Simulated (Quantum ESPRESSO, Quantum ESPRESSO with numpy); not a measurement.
# LiCl: band edges, effective masses and transport

Aim: where do the bands of LiCl have their extrema, how heavy are electrons and holes, and what Seebeck coefficient follows?

Calculated with Quantum ESPRESSO 7.5; DFT LDA, scalar-relativistic, plane waves, PseudoDojo norm-conserving pseudopotentials.

This is a report of a sequence of runs, with most program output left out.

The database entry behind the starting cell differs from later determinations by our own check (0.1 to 0.3 % short, probably kX units), so it need not match the best structure at ambient conditions.

## 1. The starting structure

The structure is cubic, space group Fm-3m (No. 225). The conventional cell has a = 5.130 Å, b = 5.130 Å, c = 5.130 Å, α = 90.00°, β = 90.00°, γ = 90.00°. Nearest to Li lie 6 Cl at 2.56 Å. Nearest to Cl lie 6 Li at 2.56 Å. Farther neighbours and most contacts between anions are not listed.

## 2. A first look on a coarse mesh

A cheap first run: it tells metal from semiconductor and sets the mesh and the occupations of what follows.

probe.in

```
 &control
    calculation='scf',
    prefix='x',
    outdir='./tmp',
    pseudo_dir='./pseudo',
    tprnfor=.true.,
    tstress=.true.,
    verbosity='high',
 /
 &system
    ibrav=0,
    nat=2,
    ntyp=2,
    ecutwfc=74.0,
    occupations='smearing',
    smearing='gaussian',
    degauss=0.01,
 /
 &electrons
    conv_thr=1.0d-07,
    mixing_beta=0.7,
    electron_maxstep=100,
 /
ATOMIC_SPECIES
 Li      6.9400  Li.upf
 Cl     35.4500  Cl.upf
CELL_PARAMETERS angstrom
     0.000000000    2.564770000    2.564770000
     2.564770000    0.000000000    2.564770000
     2.564770000    2.564770000    0.000000000
ATOMIC_POSITIONS crystal
 Li     0.000000000   0.000000000   0.000000000
 Cl     0.500000000   0.500000000   0.500000000
K_POINTS automatic
 6 6 6 0 0 0
```

Run with:

```bash
> OMP_NUM_THREADS=1 mpirun -n 4 pw.x -nk 4 -in probe.in > probe.out
```

It took 2.7 s on 4 MPI ranks of Intel Xeon Platinum 8259CL at 2.50GHz (Skylake/Cascade Lake), shared host; peak memory 0.08 GiB; 9.8 s of CPU time.

A gap read on the k-mesh alone can miss the band edges.

Numbers from this step:

```
free energy                  : -643.6402 eV
energy per atom              : -321.8201 eV
volume per atom              : 16.87 Å³
pressure                     : -3.285 GPa
gap on the ground-state mesh : 5.988 eV
```

The cell starts stretched (-3.3 GPa), and the mesh shows a gap of 5.99 eV.

## 3. Ground state

The self-consistent density of the unstrained cell, on which its band runs build.

scf.in, as its differences from probe.in of step 2:

```diff
@@ -7,3 +7,2 @@
     tstress=.true.,
-    verbosity='high',
  /
@@ -14,8 +13,7 @@
     ecutwfc=74.0,
-    occupations='smearing',
-    smearing='gaussian',
-    degauss=0.01,
+    occupations='fixed',
+    nbnd=7,
  /
  &electrons
-    conv_thr=1.0d-07,
+    conv_thr=1.0d-12,
     mixing_beta=0.7,
@@ -34,2 +32,2 @@
 K_POINTS automatic
- 6 6 6 0 0 0
+ 8 8 8 0 0 0
```

Run with:

```bash
> OMP_NUM_THREADS=1 mpirun -n 4 pw.x -nk 4 -in scf.in > scf.out
```

It took 4.4 s on 4 MPI ranks; peak memory 0.08 GiB; 17 s of CPU time.

This step gave:

| Quantity | Value |
| --- | --- |
| free energy | -643.6404 eV |
| energy per atom | -321.8202 eV |
| pressure | -3.251 GPa |
| gap on the ground-state mesh | 5.989 eV |

At this level the gap is 5.99 eV on the k-mesh of the self-consistent run, which can miss the band edges.

## 4. Bands over the whole zone

A mesh of 22×22×22 points at fixed density shows where the extrema lie and feeds the interpolation.

nscf.in

```
 &control
  verbosity = 'high'
    calculation='nscf',
    prefix='x',
    outdir='./tmp',
    pseudo_dir='./pseudo',
 /
 &system
  nbnd = 13
    ibrav=0,
    nat=2,
    ntyp=2,
    ecutwfc=74.0,
    occupations='fixed',
 /
 &electrons
  diago_full_acc = .true.
  diago_thr_init = 1.0d-9
    conv_thr=1.0d-12,
    mixing_beta=0.7,
    electron_maxstep=100,
 /
ATOMIC_SPECIES
 Li      6.9400  Li.upf
 Cl     35.4500  Cl.upf
CELL_PARAMETERS angstrom
     0.000000000    2.564770000    2.564770000
     2.564770000    0.000000000    2.564770000
     2.564770000    2.564770000    0.000000000
ATOMIC_POSITIONS crystal
 Li     0.000000000   0.000000000   0.000000000
 Cl     0.500000000   0.500000000   0.500000000
K_POINTS automatic
 22 22 22 0 0 0
```

Run with:

```bash
> OMP_NUM_THREADS=1 mpirun -n 4 pw.x -nk 4 -in nscf.in > nscf.out
```

The job ended after 34 s (4 MPI ranks; peak memory 0.08 GiB; 2.3 min of CPU time).

Numbers from this step:

| Item | Value |
| --- | --- |
| gap on the band mesh | 5.985 eV |

## 5. Search between mesh points

An extremum need not lie on a mesh point. Small steps around each candidate give slope and curvature, and a Newton step moves towards the true extremum.

bands.in

```
 &control
  verbosity = 'high'
    calculation='bands',
    prefix='x',
    outdir='./tmp',
    pseudo_dir='./pseudo',
 /
 &system
  nbnd = 13
    ibrav=0,
    nat=2,
    ntyp=2,
    ecutwfc=74.0,
    occupations='fixed',
 /
 &electrons
  diago_full_acc = .true.
  diago_thr_init = 1.0d-9
    conv_thr=1.0d-12,
    mixing_beta=0.7,
    electron_maxstep=100,
 /
ATOMIC_SPECIES
 Li      6.9400  Li.upf
 Cl     35.4500  Cl.upf
CELL_PARAMETERS angstrom
     0.000000000    2.564770000    2.564770000
     2.564770000    0.000000000    2.564770000
     2.564770000    2.564770000    0.000000000
ATOMIC_POSITIONS crystal
 Li     0.000000000   0.000000000   0.000000000
 Cl     0.500000000   0.500000000   0.500000000
K_POINTS crystal
 19
   0.000000000  0.090909091 -0.090909091 1
   0.000000000  0.110591486 -0.071226695 1
   0.019682396  0.090909091 -0.071226695 1
   0.019682396  0.110591486 -0.090909091 1
   0.013917555  0.104826646 -0.063073980 1
  -0.013917555  0.104826646 -0.090909091 1
   0.013917555  0.118744202 -0.076991536 1
  -0.013917555  0.090909091 -0.076991536 1
   0.027835111  0.104826646 -0.076991536 1
   0.000000000  0.076991536 -0.076991536 1
   0.000000000  0.071226695 -0.110591486 1
  -0.019682396  0.090909091 -0.110591486 1
  -0.019682396  0.071226695 -0.090909091 1
  -0.013917555  0.076991536 -0.118744202 1
   0.013917555  0.076991536 -0.090909091 1
  -0.013917555  0.063073980 -0.104826646 1
   0.013917555  0.090909091 -0.104826646 1
  -0.027835111  0.076991536 -0.104826646 1
   0.000000000  0.104826646 -0.104826646 1
```

Run with:

```bash
> OMP_NUM_THREADS=1 mpirun -n 4 pw.x -nk 4 -in bands.in > bands.out
```

It took 3.3 s on 4 MPI ranks; peak memory 0.09 GiB; 12 s of CPU time.

## 6. Locating the extrema

bands.in

```
 &control
  verbosity = 'high'
    calculation='bands',
    prefix='x',
    outdir='./tmp',
    pseudo_dir='./pseudo',
 /
 &system
  nbnd = 13
    ibrav=0,
    nat=2,
    ntyp=2,
    ecutwfc=74.0,
    occupations='fixed',
 /
 &electrons
  diago_full_acc = .true.
  diago_thr_init = 1.0d-9
    conv_thr=1.0d-12,
    mixing_beta=0.7,
    electron_maxstep=100,
 /
ATOMIC_SPECIES
 Li      6.9400  Li.upf
 Cl     35.4500  Cl.upf
CELL_PARAMETERS angstrom
     0.000000000    2.564770000    2.564770000
     2.564770000    0.000000000    2.564770000
     2.564770000    2.564770000    0.000000000
ATOMIC_POSITIONS crystal
 Li     0.000000000   0.000000000   0.000000000
 Cl     0.500000000   0.500000000   0.500000000
K_POINTS crystal
 19
   0.000000000  0.079175666 -0.079175666 1
   0.000000000  0.085736464 -0.072614867 1
   0.006560799  0.079175666 -0.072614867 1
   0.006560799  0.085736464 -0.079175666 1
   0.004639185  0.083814851 -0.069897295 1
  -0.004639185  0.083814851 -0.079175666 1
   0.004639185  0.088454036 -0.074536481 1
  -0.004639185  0.079175666 -0.074536481 1
   0.009278370  0.083814851 -0.074536481 1
   0.000000000  0.074536481 -0.074536481 1
   0.000000000  0.072614867 -0.085736464 1
  -0.006560799  0.079175666 -0.085736464 1
  -0.006560799  0.072614867 -0.079175666 1
  -0.004639185  0.074536481 -0.088454036 1
   0.004639185  0.074536481 -0.079175666 1
  -0.004639185  0.069897295 -0.083814851 1
   0.004639185  0.079175666 -0.083814851 1
  -0.009278370  0.074536481 -0.083814851 1
   0.000000000  0.083814851 -0.083814851 1
```

The job ended after 3.2 s (4 MPI ranks; peak memory 0.09 GiB).

## 7. Curvature at the band edges

The curvature is taken from levels at small steps around each extremum, in 13 directions and at two step lengths.

bands.in

```
 &control
  verbosity = 'high'
    calculation='bands',
    prefix='x',
    outdir='./tmp',
    pseudo_dir='./pseudo',
 /
 &system
  nbnd = 13
    ibrav=0,
    nat=2,
    ntyp=2,
    ecutwfc=74.0,
    occupations='fixed',
 /
 &electrons
  diago_full_acc = .true.
  diago_thr_init = 1.0d-9
    conv_thr=1.0d-12,
    mixing_beta=0.7,
    electron_maxstep=100,
 /
ATOMIC_SPECIES
 Li      6.9400  Li.upf
 Cl     35.4500  Cl.upf
CELL_PARAMETERS angstrom
     0.000000000    2.564770000    2.564770000
     2.564770000    0.000000000    2.564770000
     2.564770000    2.564770000    0.000000000
ATOMIC_POSITIONS crystal
 Li     0.000000000   0.000000000   0.000000000
 Cl     0.500000000   0.500000000   0.500000000
K_POINTS crystal
 159
   0.000000000  0.000000000  0.000000000 1
   0.000000000  0.003265567  0.003265567 1
   0.003265567  0.000000000  0.003265567 1
   0.003265567  0.003265567  0.000000000 1
   0.002309104  0.002309104  0.004618209 1
  -0.002309104  0.002309104  0.000000000 1
   0.002309104  0.004618209  0.002309104 1
  -0.002309104  0.000000000  0.002309104 1
      [... 151 more points cut here ...]
```

Run time: 23 s. Hardware: 4 MPI ranks; peak memory 0.09 GiB.

This step gave:

```
gap                             : 5.984 eV
least direct gap at the extrema : 5.989 eV
```

Principal masses from central differences at 0.008 and 0.03 1/Å; none where several bands meet, where no mass tensor could be fitted or where the gap at the point is too small for a parabola; 0.04 and 0.08 1/Å away from Γ, extrapolated to zero step, since the plane-wave count jumps with k. Band extrema:

```tsv
band	point	k1	k2	k3	valleys in the zone	degeneracy	E - E_VBM (eV)	direct gap there (eV)	m1 (m_e)	m2 (m_e)	m3 (m_e)	DOS mass of one valley (m_e)	conductivity mass (m_e)	non-parabolicity (1/eV)
conduction	Γ	0	0	0	1	1	5.984	5.989	0.457	0.457	0.457	0.457	0.457	-
conduction	L	0	0	0.5	4	1	6.391	6.655	0.336	0.336	1.3	0.527	0.446	-
valence	Γ-K 0.20	0	0.0766	-0.0766	12	1	0	6.481	0.579	2	14.7	2.57	1.31	-
```

Cartesian directions of the cell. Directional masses, by row:

```tsv
band	point	branch from the edge	offset from the edge (eV)	m along 100 (m_e)	m along 010 (m_e)	m along 001 (m_e)	m along 110 (m_e)	m along 101 (m_e)	m along 011 (m_e)	m along 111 (m_e)
conduction	Γ	1	0	0.456	0.456	0.456	0.456	0.456	0.456	0.457
conduction	L	1	0	0.446	0.446	0.446	0.664	0.336	0.336	0.366
valence	Γ-K 0.20	1	0	2	1.11	1.11	1.43	1.43	0.58	0.759
```

The band alignment (eV, zero at the valence-band maximum):

```tsv
	energy (eV)
conduction Γ	5.98
conduction L	6.39
valence Γ-K 0.20	0.00
```

The refined gap is 5.984 eV, 5 meV under the value on the ground-state mesh, which misses an extremum.

## 8. Transport from the interpolated bands

The bands are interpolated by star functions and summed on a fine mesh. With rigid bands and one relaxation time τ, the Seebeck coefficient is free of τ and the conductivities scale with it.

This step: DFT LDA, scalar-relativistic, plane waves, PseudoDojo norm-conserving pseudopotentials (Quantum ESPRESSO with numpy post-processing).

Numbers from this step:

```
hole density-of-states mass at 300 K     : 10.8 m_e, all valleys
electron density-of-states mass at 300 K : 0.468 m_e, all valleys; rough where light
gap used                                 : 5.984 eV
```

Rigid bands, constant relaxation time; rows that the mesh does not resolve are left out; x, y and z agree. Transport, by row, the first 40 of 48 rows:

```tsv
T (K)	doping (cm^-3, + holes)	mu - E_VBM (eV)	S x (uV/K)	sigma/tau x (1/(Ω m s))	kappa_e/tau x (W/(m K s))	S² sigma/tau x (W/(m K² s))	R_H, B along z (cm³/C)	Lorenz number (1e-8 V²/K²)	conductivity mass (m_e)	minority/majority carriers	mean S with tau ~ 1/DOS (uV/K)
300	-1.00e21	6.509	-44.4	4.93e19	3.61e14	9.74e10	-0.00589	2.44	0.571	4.00e-110	-13
300	-3.00e20	6.306	-35.6	1.53e19	1.15e14	1.94e10	-0.0206	2.51	0.554	3.50e-106	-9.7
300	-1.00e20	6.144	-64	5.57e18	3.80e13	2.28e10	-0.0624	2.28	0.506	5.50e-103	-39.3
300	-3.00e19	6.05	-126.4	1.75e18	1.08e13	2.79e10	-0.208	2.06	0.483	6.90e-101	-91.6
300	-1.00e19	6.001	-204.7	5.92e17	3.42e12	2.48e10	-0.623	1.93	0.476	1.40e-99	-163.2
300	-3.00e18	5.962	-302.1	1.78e17	9.97e11	1.63e10	-2.08	1.86	0.474	2.10e-98	-257
300	-1.00e18	5.931	-394.9	5.95e16	3.29e11	9.28e9	-6.23	1.84	0.474	2.00e-97	-348.5
300	-1.00e17	5.871	-592.5	5.95e15	3.28e10	2.09e9	-62.3	1.83	0.473	2.10e-95	-545.5
300	1.00e17	0.2353	964	1.77e15	8.55e9	1.64e9	39.8	1.61	1.6	2.10e-95	937.4
300	1.00e18	0.1757	765.6	1.77e16	8.55e10	1.03e10	3.98	1.61	1.6	2.10e-97	739
300	3.00e18	0.1473	670.9	5.30e16	2.56e11	2.38e10	1.33	1.61	1.6	2.40e-98	644.3
300	1.00e19	0.1161	567.2	1.76e17	8.55e11	5.68e10	0.398	1.62	1.6	2.10e-99	540.7
300	3.00e19	0.0874	472.7	5.29e17	2.57e12	1.18e11	0.133	1.62	1.6	2.30e-100	446.4
300	1.00e20	0.0554	369.6	1.76e18	8.59e12	2.40e11	0.0396	1.63	1.6	2.00e-101	344
300	3.00e20	0.0245	276.5	5.22e18	2.61e13	3.99e11	0.0131	1.67	1.62	2.00e-102	252.7
300	1.00e21	-0.0157	178.3	1.69e19	9.06e13	5.38e11	0.00383	1.78	1.66	1.30e-103	158.2
600	-1.00e21	6.495	-81.3	4.90e19	7.32e14	3.24e11	-0.00587	2.49	0.575	5.80e-55	-9.3
600	-3.00e20	6.288	-85.4	1.52e19	2.57e14	1.11e11	-0.0205	2.81	0.555	1.10e-52	-18.8
600	-1.00e20	6.129	-122.9	5.44e18	7.50e13	8.22e10	-0.0623	2.3	0.518	7.00e-51	-77.2
600	-3.00e19	6.019	-203.8	1.69e18	2.08e13	7.03e10	-0.208	2.04	0.5	1.90e-49	-156.3
600	-1.00e19	5.948	-291.3	5.70e17	6.71e12	4.84e10	-0.624	1.96	0.494	2.30e-48	-241.8
600	-3.00e18	5.88	-392.5	1.72e17	1.99e12	2.65e10	-2.08	1.93	0.492	2.80e-47	-342
600	-1.00e18	5.822	-486.4	5.73e16	6.60e11	1.36e10	-6.24	1.92	0.492	2.60e-46	-435.7
600	-1.00e17	5.702	-684.5	5.74e15	6.59e10	2.69e9	-62.4	1.92	0.491	2.70e-44	-633.6
600	1.00e17	0.5145	1044	1.64e15	1.66e10	1.79e9	37.3	1.69	1.72	2.70e-44	1014
600	1.00e18	0.3955	845.2	1.64e16	1.66e11	1.17e10	3.73	1.69	1.72	2.70e-46	815.9
600	3.00e18	0.3386	750.5	4.92e16	4.98e11	2.77e10	1.24	1.69	1.72	3.00e-47	721.3
600	1.00e19	0.2763	646.8	1.64e17	1.66e12	6.86e10	0.373	1.69	1.72	2.70e-48	617.6
600	3.00e19	0.2193	552.2	4.92e17	4.98e12	1.50e11	0.124	1.69	1.72	2.90e-49	523
600	1.00e20	0.1563	448.7	1.64e18	1.66e13	3.30e11	0.0372	1.69	1.72	2.60e-50	419.5
600	3.00e20	0.0974	354.7	4.90e18	5.02e13	6.16e11	0.0124	1.71	1.73	2.80e-51	325.7
600	1.00e21	0.0277	253.5	1.62e19	1.71e14	1.04e12	0.00367	1.76	1.74	2.20e-52	224.7
900	-1.00e21	6.473	-112.9	4.85e19	1.09e15	6.17e11	-0.00583	2.5	0.582	2.00e-36	-14.1
900	-3.00e20	6.258	-137.8	1.52e19	4.02e14	2.88e11	-0.0203	2.95	0.558	1.10e-34	-40.3
900	-1.00e20	6.098	-183.7	5.31e18	1.28e14	1.79e11	-0.0619	2.68	0.531	2.50e-33	-109.1
900	-3.00e19	5.969	-268.3	1.64e18	3.62e13	1.18e11	-0.207	2.46	0.517	4.40e-32	-199.4
900	-1.00e19	5.873	-357.3	5.49e17	1.18e13	7.02e10	-0.622	2.38	0.513	4.60e-31	-289.4
900	-3.00e18	5.776	-459.1	1.65e17	3.51e12	3.48e10	-2.07	2.36	0.511	5.30e-30	-391.4
900	-1.00e18	5.689	-553.2	5.52e16	1.17e12	1.69e10	-6.22	2.35	0.511	4.90e-29	-485.6
900	-1.00e17	5.51	-751.4	5.52e15	1.17e11	3.12e9	-62.3	2.35	0.511	4.90e-27	-683.8
```

Mean of the diagonal. The Seebeck coefficient by p-type doping:

```tsv
p-type doping (cm^-3)	300 K (μV/K)	600 K (μV/K)	900 K (μV/K)
1.0e17	964	1044	1090
1.0e18	766	845	892
3.0e18	671	750	797
1.0e19	567	647	694
3.0e19	473	552	599
1.0e20	370	449	495
3.0e20	276	355	401
1.0e21	178	254	299
```

The density of states by energy, zero at the valence-band maximum; read off at these points:

```tsv
energy (eV)	density of states (states/eV/cell)
-1.500	1.50
-1.250	1.54
-1.000	2.97
-0.750	2.95
-0.500	2.98
-0.300	3.1
-0.250	2.79
0.000	0.585
0.250	0
0.500	0
0.750	0
1.000	0
1.250	0
1.500	0
1.750	0
2.000	0
2.250	0
2.500	0
2.750	0
3.000	0
3.250	0
3.500	0
3.750	0
4.000	0
4.250	0
4.500	0
4.750	0
5.000	0
5.250	0
5.500	0
5.750	0
6.000	0.008
6.250	0.0440
6.500	0.204
6.750	0.397
7.000	0.613
7.250	0.665
```

Settings: bands on 22×22×22 points, 2036 star functions (5 a point), sums on 120×120×120; no shift of the gap.

The thermal density-of-states mass of electrons, 0.47 mₑ, agrees with 0.46 mₑ from the curvature and the valley count.

## 9. Summary of results

```json
{"gap": "5.984 eV, indirect", "valence-band maximum": "Γ–K at 0.20", "conduction-band minimum": "Γ", "electron masses (mₑ)": "0.457, 0.457, 0.457", "hole masses (mₑ)": "0.579, 2, 14.7", "hole valleys": "12", "Seebeck coefficient at 300 K, n-type 1e19 cm⁻³ (x, y, z)": "-205, -205, -205 µV/K", "Seebeck coefficient at 300 K, p-type 1e19 cm⁻³ (x, y, z)": "567, 567, 567 µV/K"}
```

LiCl has an indirect gap of 5.98 eV at this level, from Γ–K at 0.20 to Γ, with conductivity masses of 0.46 mₑ (from the curvature) for electrons and 1.3 mₑ for holes. The conduction valley is nearly isotropic. At 1e20 cm⁻³ and 300 K the power factor over τ is larger for holes, by a factor of 11; equal relaxation times are assumed, which favours heavy bands. Between 1e17 and 1e18 cm⁻³ the Seebeck coefficient of holes falls by 198 µV/K, the (k/e) ln 10 = 198 µV/K a decade of a non-degenerate gas. Holes in wide-gap halides tend to trap themselves and hop, and such crystals are hard to dope, so the p-type rows are formal. Semilocal functionals usually give gaps that are too small, and light masses that are too light along with them. A valley off the symmetry points is so flat that its masses mean little at room temperature.

[Launcher and loader lines and one remark on files are left out of these logs.]

[Logs are printed without paths, hosts, clocks, repeated set-up lines and the standing remarks that a program may print on its own settings, such as how far it seeks lower states.]

[Hosts, paths, dates, database ids (printed as entryN), source tags and the programs' standing remarks are cut or masked in the printed files.]
